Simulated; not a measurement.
System: EuP3, space group C2/m.

It takes space group C2/m (No. 12, monoclinic). Conventional cell: a = 8.956 Å, b = 7.241 Å, c = 5.575 Å, α = 90.00°, β = 112.86°, γ = 90.00°. Nearest to Eu lie 10 P at 2.96 to 3.40 Å. P has 3 P at 2.20 to 3.44 Å and 4 Eu at 2.96 to 3.40 Å nearest. Nearest to P lie 4 P at 2.20 to 3.32 Å and 2 Eu at 3.13 to 3.38 Å. Farther neighbours are not listed.

```
Eu P
1.0
     4.47809   -3.62029    0.00000
     4.47809    3.62029    0.00000
    -2.16602    0.00000    5.13742
Eu P
2 6
Cartesian
  7.1775 0.0000 0.7565
  -0.3873 0.0000 4.3810
  1.7418 -1.8683 3.5134
  1.7418 1.8683 3.5134
  5.0483 1.8683 1.6240
  5.0483 -1.8683 1.6240
  2.9011 0.0000 3.5880
  3.8891 0.0000 1.5495
```

Method: LDA with U = 7.8 eV on Eu f; plane-wave spin-polarised DFT, collinear, default PAW files, self-consistent single point. Settings: cutoff 420 eV, 8×8×10 k-mesh, Fermi-Dirac occupations, smearing width 0.1 eV, initial order antiferro +-, supercell matrix ([1, 0, 0], [0, 1, 0], [0, 0, 1]), start orbitals atoms, PAW set soft 2, starting moments 7 -7 0 0 0 0 0 0 μB. Functional: LDA with U = 7.8 eV on Eu f. The cell is a computed entry of a database, at its computed volume; whether it is the phase that this substance takes at low temperature was not checked, so the results belong to this structure alone. The 4f shell is half filled, so it carries no orbital moment to first order.

Q: What does the calculation give for the site moment?

By Hund's rule a half-filled 4f shell holds seven parallel spins, so Eu carries about 7 μB. Opposed moments of equal size cancel, so the cell has no net moment. Symmetry leaves 3 kinds of site among the 8 atoms, and equivalent atoms carry values of equal size. Of the site moment by atom, the largest in size is -6.87 μB, on Eu2.

Site moment by atom:

```csv
atom,site moment (μB)
Eu1,6.87
Eu2,-6.87
P3,0.00
P4,0.00
P5,0.00
P6,0.00
P7,0.00
P8,0.00
```

The run (SCF, LDA+U, spin-polarised, EuP3, 8 atoms, k-mesh 8×8×10, cutoff 420 eV) took 4.7 min on 4 threads of Arm Neoverse V1, shared host.

[Logs and program files are shortened in this print: banners, set-up blocks, solver, clock and traceback lines can be left out without a mark of their own.]

[Logs are printed without paths, hosts, clocks, repeated set-up lines and the standing remarks that a program may print on its own settings, such as how far it seeks lower states.]

[Hosts, paths, dates, database ids (printed as entryN), source tags and the programs' standing remarks are cut or masked in the printed files.]

[Where a cell is said to come from a database of computed structures, the database is the Materials Project.]
